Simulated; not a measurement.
**TiSe2 (model structure) sheet: optical absorption**

Wanted: the polarisability per area and the absorbance of a TiSe2 (model structure) sheet. The cell was made here by substitution or stacking, whether or not such a phase is known.

Calculated with an electronic-structure code; DFT, PBE, plane-wave PAW, default files, scalar-relativistic, independent-particle optical response without local fields.

## (1) The starting structure

The cell holds 3 atoms: 2 Se and 1 Ti. Its edges and angles: a = 3.674 Å, b = 3.674 Å, c = 29.820 Å, α = 90.0°, β = 90.0°, γ = 60.0°. All S replaced by Se in a single layer of TiS2. Vacuum lies along c. The height across the vacuum is the one that the program set for its solve, not the one typed.

## (2) Relaxation

Spectra hang on bond lengths, so the cell is first brought to its minimum.

This step: DFT, PBE, plane-wave PAW, default files, scalar-relativistic, relaxation.

Input file input.yaml:

```yaml
crystal:
  lattice:
    - [3.67440297, 0.0, 0.0]
    - [1.83734169, 3.18204537, 0.0]
    - [0.0, 0.0, 18.80506101]
  atoms:
    - { symbol: Se, position: [0.33278501, 0.33278501, 0.58002512] }
    - { symbol: Se, position: [0.66604039, 0.66604039, 0.41997488] }
    - { symbol: Ti, position: [0.0, 0.0, 0.50009114] }
  periodic: [true, true, false]
kpoints:
  mp_grid: { grid: [8, 8, 1] }
scf:
  occupations: { method: fermi_dirac, width: 0.05 }
hamiltonian:
  xc: pbe
  pseudopotentials: { kind: paw }
output:
  forces: true
  stress: true
relax:
  f_tol: 0.02
  max_steps: 50
  cell: {}
```

Command:

```console
$ dft run input.yaml --threads 4 --pin off --max-ram 8192MiB --backend cpu --events-out ev --progress --plain --runs-dir out
```

Numbers of over 12 decimals in the logs are rounded to 6 here.

Log:

```text
Warning: crystal.periodic: the lattice vector that does not repeat stood 0.000° off the slab's normal, 18.805 Å along it as the deck builds it. The run solves the slab on a vector along the normal, 29.820 Å long, with every atom where it was (on the deck's vector they left 15.80 Å outside them, and the widest stretch free of ions among them is 1.51 Å). A fractional position that the run reports is one of the run's ce [...]
crystal.periodic: the lattice vector that does not repeat stood 0.000° off the slab's normal, 18.805 Å along it as the deck builds it. The run solves the slab on a vector along the normal, 29.820 Å long, with every atom where it was (on the deck's vector they left 15.80 Å outside them, and the widest stretch free of ions among them is 1.51 Å). A fractional position that the run reports is one of the run's cell, which [...]
Engine: dft, x86_64-unknown-linux-gnu
Pseudopotentials: kind: paw
Pseudopotential: Se, paw, valence charge 16, recommended cutoff 420 eV (normal), Se.paw
Pseudopotential: Ti, paw, valence charge 12, recommended cutoff 420 eV (normal), Ti.paw
Functional definition: PBE
  parameter kappa = 0.804
  parameter beta = 0.066725
  exchange = pbe_x(kappa = kappa, mu = beta*pi^2/3)
  correlation = pbe_c(beta = beta)
Crystal: 3 atoms, lattice volume = 348.653 Å³
Basis set: ecut = 420 eV, 6795 PW (Γ), exchange–correlation on 50×50×400 points (8 copies of the dense FFT grid, shifted against one another)
Bands: 27, of which v1, the nominal top of the filled ones, is band 22 counted from 1 (21 counted from 0)
Symmetry: 2 space group operations
Space group: Cm (ITA 8), of the structure as read, at distance tolerance 7.0e-5 Å
k-points: 21 of 64 (time reversal used)
Non-local potential: Se, projectors of the file, l = 0: 2, l = 1: 2, l = 2: 3, l = 3: 1
Non-local potential: Ti, projectors of the file, l = 0: 3, l = 1: 2, l = 2: 3, l = 3: 1
PAW form: soft (Blöchl's): semilocal exchange-correlation on the pseudo side does not see the compensation charge
PAW one-centre angular grid: Se, 590 points (default); XC on 64 Gauss nodes
PAW one-centre angular grid: Ti, 590 points (default); XC on 64 Gauss nodes
Initial density: superposition of atomic densities (neutral atoms: chi_scale 0, normalization atom), corrected by the library's trained network
Initial wavefunctions: pseudopotential atomic-orbital guess
Functional: x = pbe(κ = 0.804, μ = 0.219515), c = pbe(β = 0.066725)
SCF iter   1: F=—  HF=-13441.121834 eV  |F-HF|=—  |Δ(HF+E_count)|=         —  Δρ=1.05e-3  dr2=4.84e-3  ethr=1.77e-3  ⟨swp⟩=11.5  Hψ=3217  notcnv=0
preconditioner: auto → LDOS  [insulator: Δε(μ)=0.575 eV  Ē_g=6.718 eV  σ=0.050 eV  W_gap=0.67  n_scr=18 (ndim 8)  ℏωp=8.0 eV  f_vac=0.775  D(μ)=0.97/eV (n_scr^D=6)  ε∞_Penn≈2.4  β→1.0]
SCF iter   2: F=—  HF=-13441.118461 eV  |F-HF|=—  |Δ(HF+E_count)|=   3.37e-3  Δρ=8.34e-4  dr2=3.32e-3  ethr=1.10e-5  ⟨swp⟩=3.7  Hψ=1623  notcnv=0
SCF iter   3: F=—  HF=-13441.118211 eV  |F-HF|=—  |Δ(HF+E_count)|=   2.51e-4  Δρ=3.90e-4  dr2=1.06e-3  ethr=7.55e-6  ⟨swp⟩=2.4  Hψ=908  notcnv=0
SCF iter   4: F=—  HF=-13441.118133 eV  |F-HF|=—  |Δ(HF+E_count)|=   7.76e-5  Δρ=1.26e-4  dr2=7.85e-5  ethr=2.40e-6  ⟨swp⟩=1.9  Hψ=644  notcnv=0
SCF iter   5: F=—  HF=-13441.118123 eV  |F-HF|=—  |Δ(HF+E_count)|=   9.96e-6  Δρ=1.89e-5  dr2=1.81e-6  ethr=1.78e-7  ⟨swp⟩=2.4  Hψ=780  notcnv=0
SCF iter   6: F=—  HF=-13441.118124 eV  |F-HF|=—  |Δ(HF+E_count)|=   8.04e-7  Δρ=5.41e-6  dr2=3.01e-7  ethr=4.10e-9  ⟨swp⟩=3.0  Hψ=973  notcnv=0
SCF iter   7: F=-13441.118124 eV  HF=-13441.118124 eV  |F-HF|=5.90e-8  |Δ(HF+E_count)|=   2.08e-7  Δρ=1.97e-6  dr2=2.28e-8  ethr=2.27e-10  ⟨swp⟩=6.1  Hψ=2126  notcnv=0
SCF 1 converged in 7 iterations: F = -13441.118124 eV  dr2 = 2.28e-8
  greatest PAW one-centre occupation: 1.000 electrons in one spin orbital (limit 2), on the Se atom at site 0 (counted from 0), in its partial waves of l = 2
relax step   1: F+E_penalty+E_count = -13441.11812435 eV  Δ(F+E_penalty+E_count) = +0.000e0 eV  max|allowed force component| = 1.094e-1 eV/Å  Δτ_max = 0.0000 Å  P = -2.870 N/m  Ω = 348.653 Å³  fix = [c, alpha, beta]  reactions: c -0.000 N/m; alpha +0.000, beta +0.000 N/m/rad  (7 SCF iters, dr2 threshold 1.00e-7 eV, accepted)
Crystal: 3 atoms, lattice volume = 327.941 Å³
Basis set: ecut = 420 eV, 6285 PW (Γ), exchange–correlation on 50×50×400 points (8 copies of the dense FFT grid, shifted against one another)
Initial density: handed on by an earlier stage of this run
Initial wavefunctions: those handed on with the density
iter 1 solved again at ethr=9.04e-5 eV; its pass at ethr=3.10e-3 eV (dr2=3.98e-2 eV) is discarded
SCF iter   1: F=—  HF=-13441.196698 eV  |F-HF|=—  |Δ(HF+E_count)|=         —  Δρ=1.96e-3  dr2=4.11e-2  ethr=9.04e-5  ⟨swp⟩=3.0  Hψ=3882  notcnv=0
preconditioner: auto → LDOS  [insulator: Δε(μ)=0.307 eV  Ē_g=6.887 eV  σ=0.050 eV  W_gap=0.58  n_scr=18 (ndim 8)  ℏωp=8.2 eV  f_vac=0.770  D(μ)=0.88/eV (n_scr^D=6)  ε∞_Penn≈2.4  β→1.0]
SCF iter   2: F=—  HF=-13441.205677 eV  |F-HF|=—  |Δ(HF+E_count)|=   8.98e-3  Δρ=3.12e-3  dr2=1.15e-1  ethr=9.04e-5  ⟨swp⟩=3.0  Hψ=1040  notcnv=0  recentre
SCF iter   3: F=—  HF=-13441.191959 eV  |F-HF|=—  |Δ(HF+E_count)|=   1.37e-2  Δρ=8.56e-4  dr2=6.40e-3  ethr=9.04e-5  ⟨swp⟩=3.0  Hψ=891  notcnv=0
SCF iter   4: F=—  HF=-13441.191184 eV  |F-HF|=—  |Δ(HF+E_count)|=   7.76e-4  Δρ=1.53e-4  dr2=1.62e-4  ethr=1.46e-5  ⟨swp⟩=2.9  Hψ=953  notcnv=0
SCF iter   5: F=—  HF=-13441.191197 eV  |F-HF|=—  |Δ(HF+E_count)|=   1.33e-5  Δρ=1.96e-5  dr2=2.04e-6  ethr=3.69e-7  ⟨swp⟩=3.1  Hψ=942  notcnv=0
SCF iter   6: F=—  HF=-13441.191198 eV  |F-HF|=—  |Δ(HF+E_count)|=   1.05e-6  Δρ=7.66e-6  dr2=6.47e-7  ethr=6.82e-10  ⟨swp⟩=7.8  Hψ=2824  notcnv=0
SCF iter   7: F=-13441.191198 eV  HF=-13441.191198 eV  |F-HF|=1.42e-9  |Δ(HF+E_count)|=   4.25e-7  Δρ=3.29e-6  dr2=1.63e-7  ethr=6.82e-10  ⟨swp⟩=5.0  Hψ=1853  notcnv=0
SCF 2 converged in 7 iterations: F = -13441.191198 eV  dr2 = 1.63e-7
  greatest PAW one-centre occupation: 1.000 electrons in one spin orbital (limit 2), on the Se atom at site 1 (counted from 0), in its partial waves of l = 2
relax step   2: F+E_penalty+E_count = -13441.19119828 eV  Δ(F+E_penalty+E_count) = -7.307e-2 eV  max|allowed force component| = 1.044e-1 eV/Å  Δτ_max = 0.0446 Å  P = -0.761 N/m  Ω = 327.941 Å³  energy of the carried Pulay correction = +2.903e-4 eV  fix = [c, alpha, beta]  reactions: c -0.000 N/m; alpha +0.000, beta +0.000 N/m/rad  (7 SCF iters, dr2 threshold 3.00e-7 eV, accepted)
Crystal: 3 atoms, lattice volume = 322.850 Å³
Basis set: ecut = 420 eV, 6261 PW (Γ), exchange–correlation on 50×50×400 points (8 copies of the dense FFT grid, shifted against one another)
iter 1 solved again at ethr=5.25e-5 eV; its pass at ethr=3.10e-3 eV (dr2=2.31e-2 eV) is discarded
SCF iter   1: F=—  HF=-13441.191059 eV  |F-HF|=—  |Δ(HF+E_count)|=         —  Δρ=1.57e-3  dr2=2.52e-2  ethr=5.25e-5  ⟨swp⟩=2.0  Hψ=3653  notcnv=0
preconditioner: auto → LDOS  [insulator: Δε(μ)=0.322 eV  Ē_g=7.029 eV  σ=0.050 eV  W_gap=0.58  n_scr=18 (ndim 8)  ℏωp=8.3 eV  f_vac=0.773  D(μ)=0.88/eV (n_scr^D=6)  ε∞_Penn≈2.4  β→1.0]
SCF iter   2: F=—  HF=-13441.196613 eV  |F-HF|=—  |Δ(HF+E_count)|=   5.55e-3  Δρ=2.87e-3  dr2=7.41e-2  ethr=5.25e-5  ⟨swp⟩=2.6  Hψ=834  notcnv=0  recentre
SCF iter   3: F=—  HF=-13441.188203 eV  |F-HF|=—  |Δ(HF+E_count)|=   8.41e-3  Δρ=3.21e-4  dr2=8.43e-4  ethr=5.25e-5  ⟨swp⟩=3.0  Hψ=1018  notcnv=0
SCF iter   4: F=—  HF=-13441.188097 eV  |F-HF|=—  |Δ(HF+E_count)|=   1.06e-4  Δρ=5.01e-5  dr2=6.52e-6  ethr=1.92e-6  ⟨swp⟩=2.5  Hψ=795  notcnv=0
SCF iter   5: F=—  HF=-13441.188118 eV  |F-HF|=—  |Δ(HF+E_count)|=   2.09e-5  Δρ=1.42e-5  dr2=7.73e-7  ethr=1.48e-8  ⟨swp⟩=3.3  Hψ=1224  notcnv=0
SCF iter   6: F=-13441.188118 eV  HF=-13441.188118 eV  |F-HF|=3.48e-8  |Δ(HF+E_count)|=   6.90e-7  Δρ=2.60e-6  dr2=5.26e-8  ethr=6.82e-10  ⟨swp⟩=6.9  Hψ=2425  notcnv=0
SCF 3 converged in 6 iterations: F = -13441.188118 eV  dr2 = 5.26e-8
relax step   3: F+E_penalty+E_count = -13441.18811829 eV  Δ(F+E_penalty+E_count) = +3.080e-3 eV  max|allowed force component| = 2.740e-1 eV/Å  Δτ_max = 0.0243 Å  P = +0.654 N/m  Ω = 322.850 Å³  energy of the carried Pulay correction = +3.644e-4 eV  fix = [c, alpha, beta]  (6 SCF iters, dr2 threshold 3.00e-7 eV, rejected (line search))
[...]
relax step   4: F+E_penalty+E_count = -13441.19434849 eV  Δ(F+E_penalty+E_count) = -3.150e-3 eV  max|allowed force component| = 1.059e-2 eV/Å  Δτ_max = 0.0037 Å  P = -0.264 N/m  Ω = 325.432 Å³  energy of the carried Pulay correction = +3.266e-4 eV  fix = [c, alpha, beta]  reactions: c -0.000 N/m; alpha +0.000, beta +0.000 N/m/rad  (10 SCF iters, accepted)
[...]
relax step   5: F+E_penalty+E_count = -13441.19487149 eV  Δ(F+E_penalty+E_count) = -5.230e-4 eV  max|allowed force component| = 2.878e-3 eV/Å  Δτ_max = 0.0033 Å  P = -0.009 N/m  Ω = 323.569 Å³  energy of the carried Pulay correction = +3.538e-4 eV  fix = [c, alpha, beta]  reactions: c -0.000 N/m; alpha +0.000, beta +0.000 N/m/rad  (5 SCF iters, dr2 threshold 1.03e-7 eV, accepted)
Basis set: ecut = 420 eV, 6261 PW (Γ), exchange–correlation on 48×48×400 points (8 copies of the dense FFT grid, shifted against one another)
Initial wavefunctions: pseudopotential atomic-orbital guess (no wavefunctions were taken with the density)
iter 1 solved again at ethr=2.17e-6 eV; its pass at ethr=3.10e-3 eV (dr2=9.55e-4 eV) is discarded
SCF iter   1: F=—  HF=-13441.194394 eV  |F-HF|=—  |Δ(HF+E_count)|=         —  Δρ=2.81e-5  dr2=4.34e-7  ethr=2.17e-6  ⟨swp⟩=5.1  Hψ=4976  notcnv=0
eigensolver tolerance schedule: the retry pair's looser diagonalisation over-reported the residual by 2201.32 of it (diagonalisation noise at an unbounded share of the residual, at the tolerance the schedule requests for it); recorded, not acted on — ethr = c·dr2/N_el stays at c = 1.0e-1
preconditioner: auto → LDOS  [insulator: Δε(μ)=0.287 eV  Ē_g=6.994 eV  σ=0.050 eV  W_gap=0.56  n_scr=18 (ndim 8)  ℏωp=8.3 eV  f_vac=0.772  D(μ)=0.88/eV (n_scr^D=6)  ε∞_Penn≈2.4  β→1.0]
SCF iter   2: F=—  HF=-13441.194445 eV  |F-HF|=—  |Δ(HF+E_count)|=   5.08e-5  Δρ=1.50e-5  dr2=7.96e-7  ethr=9.86e-10  ⟨swp⟩=4.5  Hψ=1476  notcnv=0
SCF iter   3: F=—  HF=-13441.194444 eV  |F-HF|=—  |Δ(HF+E_count)|=   3.06e-7  Δρ=5.63e-6  dr2=1.24e-7  ethr=9.86e-10  ⟨swp⟩=2.7  Hψ=1089  notcnv=0
SCF iter   4: F=—  HF=-13441.194444 eV  |F-HF|=—  |Δ(HF+E_count)|=   4.92e-8  Δρ=1.58e-6  dr2=1.44e-8  ethr=2.82e-10  ⟨swp⟩=2.9  Hψ=953  notcnv=0
SCF iter   5: F=—  HF=-13441.194444 eV  |F-HF|=—  |Δ(HF+E_count)|=   1.91e-9  Δρ=3.40e-7  dr2=2.01e-10  ethr=3.27e-11  ⟨swp⟩=3.1  Hψ=1120  notcnv=0
SCF iter   6: F=—  HF=-13441.194444 eV  |F-HF|=—  |Δ(HF+E_count)|=   2.09e-9  Δρ=8.38e-8  dr2=3.01e-11  ethr=1.00e-12  ⟨swp⟩=3.0  Hψ=1174  notcnv=0
SCF iter   7: F=-13441.194444 eV  HF=-13441.194444 eV  |F-HF|=2.38e-10  |Δ(HF+E_count)|=  6.17e-10  Δρ=2.60e-8  dr2=1.12e-11  ethr=1.00e-12  ⟨swp⟩=9.0  Hψ=3121  notcnv=0
SCF 6 converged in 7 iterations: F = -13441.194444 eV  dr2 = 1.12e-11
relax step   6: F+E_penalty+E_count = -13441.19444447 eV  Δ(F+E_penalty+E_count) = +4.270e-4 eV  max|allowed force component| = 2.710e-3 eV/Å  Δτ_max = 0.0000 Å  P = -0.006 N/m  Ω = 323.569 Å³  fix = [c, alpha, beta]  reactions: c -0.000 N/m; alpha +0.000, beta +0.000 N/m/rad  stress off target by 6.13e-3 N/m on what of the cell is left free  SCF on the basis re-selected at this cell (its energy is not comparable with the rows above)  (7 SCF iters)
basis re-selected at this cell: Δ(F+E_penalty+E_count) = +4.270e-4 eV, ΔP = +0.003 N/m vs the last step (what re-selecting the basis moved, of the pressure what is left beyond the Pulay correction that the steps carried, after the strain that the cell walked since its last selection, with what the two solves' SCF thresholds leave and, on support functions, any second-order correction that the steps lacked; it is no measure of the basis error at this ecutwfc). The dense FFT grid was sized anew with the basis: this SCF ran on 24×24×200 points, the steps before it on 25×25×200, so part of this shift can come from that change (see relax.cell in the input reference). [rest of the remark cut]
SCF converged after 7 iterations
Free energy (F): -13441.194444 eV
Harris-Foulkes:  -13441.194444 eV  (|F-HF|=2.38e-10)
Internal energy: -13441.187448 eV  (E = F + TS)
E sigma→0 (E₀):  -13441.190946 eV
Entropy (-TS):   -0.006996 eV (-2.332 meV/atom)
Fermi energy:    -5.373129 eV
--- Per-component energies (eV) ---
  E_band       = -1578.301657
  E_kinetic    = 508.352988
  E_local      = -99917.417669  (includes V_loc(G=0)·N_el)
  E_nonlocal   = -1185.261773
  E_hartree    = 49532.819356
  E_xc         = -306.445832
  E_vxc        = -318.969849  (∫ρ·V_xc dr)
  E_paw        = -4868.805764  (= ΣΔE_a)
  E_vpaw       = 269.357111  (= ΣTr[D̂ρ^β])
  E_aug_tail   = -0.001095  (compensation charges beyond the density's cutoff)
  E_ewald      = 42795.572341
  E_smearing   = -0.006996  (= −TS)
  E_closure    = -0.000000  (closes the sum)
  Σ components = -13441.194444   (vs F -13441.194444, Δ=0.00e0)
--- Forces (eV/Å), atoms counted from 1 ---
  atom   1  Se     0.00008194     0.00004731    -0.00258659
  atom   2  Se     0.00017387     0.00010038     0.00270956
  atom   3  Ti    -0.00025580    -0.00014768    -0.00012400
  max |Σ_I F_I| component: 1.03e-6 eV/Å
--- 2D stress c σ (N/m, compression-positive) ---
       -0.005947       0.000107      -0.000000
        0.000107      -0.006070       0.000000
       -0.000000       0.000000      -0.000000
  P = ½ c Tr σ = -0.0060 N/m
--- Relaxed structure (5 steps of the walk, 4 accepted, 1 SCFs on fresh bases) ---
  F+E_penalty+E_count = -13441.19444447 eV   max|allowed force component| = 2.710e-3 eV/Å   (the final SCF, on the basis selected at the relaxed cell)
  cell:  # Å, volume = 323.5686 Å³
    - [3.539703, -8.874107653820025e-5, 0]
    - [1.769910, 3.065439, 0]
    - [0, 0, 29.819509]
  atoms:
    - { symbol: Se, position: [0.332938, 0.332938, 0.367263] }
    - { symbol: Se, position: [0.666267, 0.666267, 0.263405] }
    - { symbol: Ti, position: [-0.000380409, -0.000380409, 0.315334] }
```

Elapsed: 13 s, on 4 threads of Intel Xeon 6975P-C (Granite Rapids), shared host; peak memory 0.76 GiB.

With the open boundary the program solves in a cell lengthened to 29.8 Å along the normal; volumes below are of that cell.

The steps of the relaxation:

| step | energy less that of the first step (eV) | largest force component (eV/Å) | volume (Å³) |
| --- | --- | --- | --- |
| 1 | 0.0000 | 0.1094 | 348.65 |
| 2 | -0.0731 | 0.1044 | 327.94 |
| 3 | -0.0700 | 0.2740 | 322.85 |
| 4 | -0.0762 | 0.0106 | 325.43 |
| 5 | -0.0767 | 0.0029 | 323.57 |
| 6* | -0.0763 | 0.0027 | 323.57 |

Relaxation steps marked * repeat the geometry before them on a plane-wave basis chosen anew for their cell, so energy and pressure can jump there. Relaxation step 3 was tried and not accepted.

Forces are held to the 2 operations that the run works with; a distortion that breaks them can't arise in this run.

| cell as run | before | after | change |
| --- | --- | --- | --- |
| a (Å) | 3.674 | 3.540 | -3.7 % |
| b (Å) | 3.674 | 3.540 | -3.7 % |

The atoms that moved most (Å, along periodic axes as changes of fractional coordinates times the final cell, across vacuum about the mean position):

| atom | dx | dy | dz | length |
| --- | --- | --- | --- | --- |
| Se1 | 0.001 | 0.000 | 0.044 | 0.044 |
| Se2 | 0.001 | 0.001 | -0.043 | 0.043 |

Final coordinates:

```cif
data_structure
_symmetry_space_group_name_H-M 'P 1'
_symmetry_Int_Tables_number 1
_cell_length_a 3.5397
_cell_length_b 3.5397
_cell_length_c 29.8195
_cell_angle_alpha 90.000
_cell_angle_beta 90.000
_cell_angle_gamma 60.000
_cell_volume 323.57
loop_
_atom_site_label
_atom_site_type_symbol
_atom_site_fract_x
_atom_site_fract_y
_atom_site_fract_z
_atom_site_occupancy
Se1 Se 0.33294 0.33294 0.36726 1
Se2 Se 0.66627 0.66627 0.26340 1
Ti3 Ti 0.99962 0.99962 0.31533 1
```

The relaxation ends with a largest force component of 0.0027 eV/Å.

[end of part 1 of 2]

[Logs are printed without paths, hosts, clocks, repeated set-up lines and the standing remarks that a program may print on its own settings, such as how far it seeks lower states.]

[Hosts, paths, dates, database ids (printed as entryN), source tags and the programs' standing remarks are cut or masked in the printed files.]
